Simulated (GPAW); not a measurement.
# Cost against accuracy in the optics of KSrCl3 (model structure), part 2 of 2

How far do the settings move the optical read-outs of KSrCl3 (model structure)? The cell was made here by substitution or stacking, whether or not such a phase is known. It was built so: All Ca replaced by Sr and F replaced by Cl in the Pm-3m structure of KCaF3. The cell given below was relaxed beforehand with the unnamed code.

GPAW 26.7.0; DFT, RPBE, plane-wave PAW (GPAW data sets), scalar-relativistic, RPA, optical limit.

So far, electronic dielectric constant ε∞, mean over x, y and z (by symmetry where fewer were run): step 4 (dielectric function, RPA) 2.10.

**7. Local-field cutoff, 100 eV**

Local fields come from the short-wavelength part of the response; the cutoff sets how many plane waves describe it.

This step: DFT, RPBE, plane-wave PAW (GPAW data sets), scalar-relativistic, RPA, optical limit (GPAW 26.7.0).

df.py reads:

```python
from gpaw.response.df import DielectricFunction

df = DielectricFunction('full.gpw', frequencies={'type': 'nonlinear', 'domega0': 0.03, 'omega2': 8},
                        ecut=100,
                        eta=0.05,
                        nbands=49,
                        txt='df.txt')
for direction in ['x']:
    df.get_dielectric_function(xc='RPA', direction=direction, filename=f'df_{direction}.csv')
```

On the command line:

```
$ OMP_NUM_THREADS=1 python df.py
```

Numbers of over 12 decimals in the logs are rounded to 6 here.

The program printed:

```text
Using integrator: PointIntegrator
NonLinearFrequencyDescriptor(from 0.000 to 48.339 eV, 461 points)
Nonperiodic BCs:  [False False False]
Using integrator: PointIntegrator
NonLinearFrequencyDescriptor(from 0.000 to 48.339 eV, 461 points)
Nonperiodic BCs:  [False False False]

Calculating chi0 body with:
    Ground state adapter containing:
    Number of spins: 1
    Number of kpoints: 216
    Number of irreducible kpoints: 20
    Number of completely occupied states: 20
    Number of partially occupied states: 20

    Linear response parametrization:
    q_c: [0.0, 0.0, 0.0]
[...]
Calculating chi0 optical extensions with:
    Ground state adapter containing:
    Number of spins: 1
    Number of kpoints: 216
    Number of irreducible kpoints: 20
    Number of completely occupied states: 20
    Number of partially occupied states: 20

    Linear response parametrization:
    Number of frequency points: 461
    Planewave cutoff: 100.0
    Number of bands: 49
    Number of planewaves: 461
    Broadening (eta): 0.05
Integrating chi0 head and wings.

Symmetries of q_c:
    Direct symmetries (Uq -> q): 48
    Indirect symmetries (TUq -> q): 0
In total 48 allowed symmetries.

20 groups of equivalent kpoints. 90.740741% reduction.

Integral kind: spectral function wings
```

This step gave:

* electronic dielectric constant ε∞, mean over x, y and z (by symmetry where fewer were run): 2.077

The Im ε has structure finer than the step of the table below, so its rows give means over 0.5 eV, whole bins alone (the curve runs from 0 to 10.4 eV). Peaks (eV: height): base run 5.97: 0.934, 6.99: 2.11, 7.55: 3.45, 8.96: 2.41, 9.62: 2.64; local-field cutoff, 100 eV 5.97: 0.930, 6.99: 2.12, 7.55: 3.66, 8.96: 2.17, 9.68: 2.61.

The runs together. The Im ε by photon energy; means over each step:

```
photon energy (eV)  base run  local-field cutoff, 100 eV
               0.5    6.6e-4                      6.5e-4
               1.0   0.00136                     0.00135
               1.5   0.00214                     0.00212
               2.0   0.00306                     0.00302
               2.5   0.00421                     0.00416
               3.0   0.00577                     0.00570
               3.5   0.00811                     0.00801
               4.0    0.0124                      0.0122
               4.5    0.0319                      0.0310
               5.0     0.244                       0.231
               5.5     0.440                       0.425
               6.0     0.643                       0.633
               6.5     0.706                       0.705
               7.0      1.68                        1.65
               7.5      2.84                        2.96
               8.0      1.75                        1.91
               8.5      1.36                        1.32
               9.0      1.89                        1.73
               9.5      2.27                        2.02
              10.0      1.32                        1.47
```

ε∞ goes from 2.10 to 2.08.

**8. Coarser mesh, 2×2×2**

A change of the response mesh tests the sum over the zone.

This step: DFT, RPBE, plane-wave PAW (GPAW data sets), scalar-relativistic, bands at fixed density (GPAW 26.7.0).

nscf.py reads:

```python
from ase.dft.bandgap import bandgap
from gpaw import GPAW, FermiDirac

calc = GPAW('gs.gpw').fixed_density(kpts={'size': (2, 2, 2), 'gamma': True}, nbands=55, convergence={'bands': 49},
                                    occupations=FermiDirac(0.001), txt='nscf.txt')
print('gap (eV)', bandgap(calc, output=None)[0])
print('direct gap (eV)', bandgap(calc, direct=True, output=None)[0])
calc.write('full.gpw', mode='all')
```

On the command line:

```
$ OMP_NUM_THREADS=1 python nscf.py
```

The program printed:

```text
Diagonalizing LCAO Hamiltonian
Converting LCAO to pw mode
convergence criteria:
- Maximum integral of absolute [eigenst]ate change: 4e-08 eV^2 / valence electron
maximum number of iterations: 150

SCF iterations
|iter     |      energy | eigst |  dens |
|iter:   1||             | +3.28 |       |
|iter:   2||             | +1.94 |       |
|iter:   3||             | +1.09 |       |
[...]
|iter:  17||             | -6.90 |       |
|iter:  18||             | -7.33 |       |
|iter:  19||             | -7.71c|       |
SCF steps: 19
  __  _  _
 | _ |_)|_||  |
 |__||  | ||/\| - 26.7.0

Versions:
  Python: 3.12.14
  ASE:    3.29.0
  Numpy:  2.5.5
  Scipy:  1.18.1
  Libxc:  7.0.0

Input parameters:
  mode=PW(ecut=500.0),
  convergence={'bands': 49},
  gpts=array([30, 30, 30]),
  kpts=MonkhorstPack(size=(2, 2, 2), gamma=True),
  maxiter=150,
  nbands=55,
  occupations=Occupations(name='fermi-dirac', width=0.001, fixmagmom=False),
  parallel={},
  xc=XC(name='RPBE')

--- standard output ---
gap (eV) 4.564279
direct gap (eV) 4.794487
```

Against step 3 (now k-mesh 2×2×2), the gap on the k-mesh stays at 4.56 eV.

**9. Dielectric function on the coarser mesh, 2×2×2**

This step: DFT, RPBE, plane-wave PAW (GPAW data sets), scalar-relativistic, RPA, optical limit (GPAW 26.7.0).

Changes to df.py since step 7:

```diff
@@ -3,3 +3,3 @@
 df = DielectricFunction('full.gpw', frequencies={'type': 'nonlinear', 'domega0': 0.03, 'omega2': 8},
-                        ecut=100,
+                        ecut=30,
                         eta=0.05,
```

On the command line:

```
$ OMP_NUM_THREADS=1 python df.py
```

The program printed:

```text
Using integrator: PointIntegrator
NonLinearFrequencyDescriptor(from 0.000 to 48.339 eV, 461 points)
Nonperiodic BCs:  [False False False]
Using integrator: PointIntegrator
NonLinearFrequencyDescriptor(from 0.000 to 48.339 eV, 461 points)
Nonperiodic BCs:  [False False False]

Calculating chi0 body with:
    Ground state adapter containing:
    Number of spins: 1
    Number of kpoints: 8
    Number of irreducible kpoints: 4
    Number of completely occupied states: 20
    Number of partially occupied states: 20

    Linear response parametrization:
    q_c: [0.0, 0.0, 0.0]
[...]
Calculating chi0 optical extensions with:
    Ground state adapter containing:
    Number of spins: 1
    Number of kpoints: 8
    Number of irreducible kpoints: 4
    Number of completely occupied states: 20
    Number of partially occupied states: 20

    Linear response parametrization:
    Number of frequency points: 461
    Planewave cutoff: 30.0
    Number of bands: 49
    Number of planewaves: 81
    Broadening (eta): 0.05
Integrating chi0 head and wings.

Symmetries of q_c:
    Direct symmetries (Uq -> q): 48
    Indirect symmetries (TUq -> q): 0
In total 48 allowed symmetries.

4 groups of equivalent kpoints. 50.0% reduction.

Integral kind: spectral function wings
```

This step gave:

* electronic dielectric constant ε∞, mean over x, y and z (by symmetry where fewer were run): 2.176

The sum runs over mesh points 0.54 Å⁻¹ apart with no interpolation, so peaks are partly noise of the mesh and static values carry its error.

The Im ε has structure finer than the step of the table below, so its rows give means over 0.25 eV, whole bins alone (the curve runs from 0 to 10.4 eV). Peaks (eV: height): base run 5.969: 0.934, 6.985: 2.11, 7.554: 3.45, 8.959: 2.41, 9.617: 2.64; dielectric function on the coarser mesh, 2×2×2 4.793: 2.68, 6.656: 6.13, 7.323: 2.56, 8.208: 5.86, 9.284: 7.79, 10.165: 1.98.

The runs together. The Im ε by photon energy; means over each step:

```
photon energy (eV)  base run  dielectric function on the coarser mesh, 2×2×2
              0.25    3.3e-4                                          3.9e-4
              0.50    6.6e-4                                          7.8e-4
              0.75   0.00100                                         0.00119
              1.00   0.00136                                         0.00162
              1.25   0.00173                                         0.00207
              1.50   0.00213                                         0.00256
              1.75   0.00257                                         0.00311
              2.00   0.00305                                         0.00371
              2.25   0.00359                                         0.00441
              2.50   0.00420                                         0.00523
              2.75   0.00491                                         0.00623
              3.00   0.00575                                         0.00748
              3.25   0.00677                                         0.00912
              3.50   0.00806                                          0.0114
              3.75   0.00977                                          0.0151
              4.00    0.0122                                          0.0217
              4.25    0.0161                                          0.0379
              4.50    0.0254                                           0.120
              4.75    0.0898                                            1.36
              5.00     0.244                                           0.329
              5.25     0.448                                          0.0684
              5.50     0.420                                          0.0751
              5.75     0.500                                          0.0685
              6.00     0.767                                          0.0957
              6.25     0.536                                           0.238
              6.50     0.694                                            2.13
              6.75     0.946                                            3.82
              7.00      1.84                                           0.776
              7.25      2.29                                            1.97
              7.50      3.14                                            1.90
              7.75      2.19                                            1.16
              8.00      1.70                                            2.42
              8.25      1.62                                            3.75
              8.50      1.29                                            1.38
              8.75      1.47                                            2.10
              9.00      2.08                                            2.38
              9.25      1.85                                            4.88
              9.50      2.34                                            1.48
              9.75      2.12                                           0.574
             10.00      1.27                                           0.931
             10.25     0.903                                            1.30
```

ε∞ goes from 2.10 to 2.18.

**10. The ladder**

The runs compared:

```
no.                                             run  electronic dielectric constant ε∞, mean over x, y and z (by symmetry where fewer were run)
  1                        dielectric function, RPA                                                                                       2.099
  2        bootstrap kernel with scissors of 0.5 eV                                                                                       2.631
  3                                     ALDA kernel                                                                                       2.280
  4                      local-field cutoff, 100 eV                                                                                       2.077
  5  dielectric function on the coarser mesh, 2×2×2                                                                                       2.176
```

**11. Results**

| Property | Result |
| --- | --- |
| electronic dielectric constant ε∞, mean over x, y and z (by symmetry where fewer were run) (RPA) | 2.10 |

In words: ε∞ moves most in “bootstrap kernel with scissors of 0.5 eV” (+25 %), “ALDA kernel” (+9 %) and “dielectric function on the coarser mesh, 2×2×2” (+4 %). On the mesh the gap is 4.56 eV and the least direct gap 4.79 eV, so on this mesh the band edges lie at different points. Across the runs of step 10 the electronic dielectric constant ε∞, mean over x, y and z (by symmetry where fewer were run) runs from 2.08 (local-field cutoff, 100 eV) to 2.63 (bootstrap kernel with scissors of 0.5 eV). In the base spectrum excitons and phonon-assisted transitions are missing; RPBE gaps are as a rule too small, which pulls the onset down and ε∞ up. Long-range and bootstrap kernels model the attraction of electron and hole only roughly. The curves end at 10 eV, about where the summed bands run out. In the base run the sum runs over mesh points 0.18 Å⁻¹ apart with no interpolation, so peaks are partly noise of the mesh and static values carry its error.

[Machine, clock and banner lines and Python warnings are left out of the logs.]

[Logs are printed without paths, hosts, clocks, repeated set-up lines and the standing remarks that a program may print on its own settings, such as how far it seeks lower states.]

[Hosts, paths, dates, database ids (printed as entryN), source tags and the programs' standing remarks are cut or masked in the printed files.]
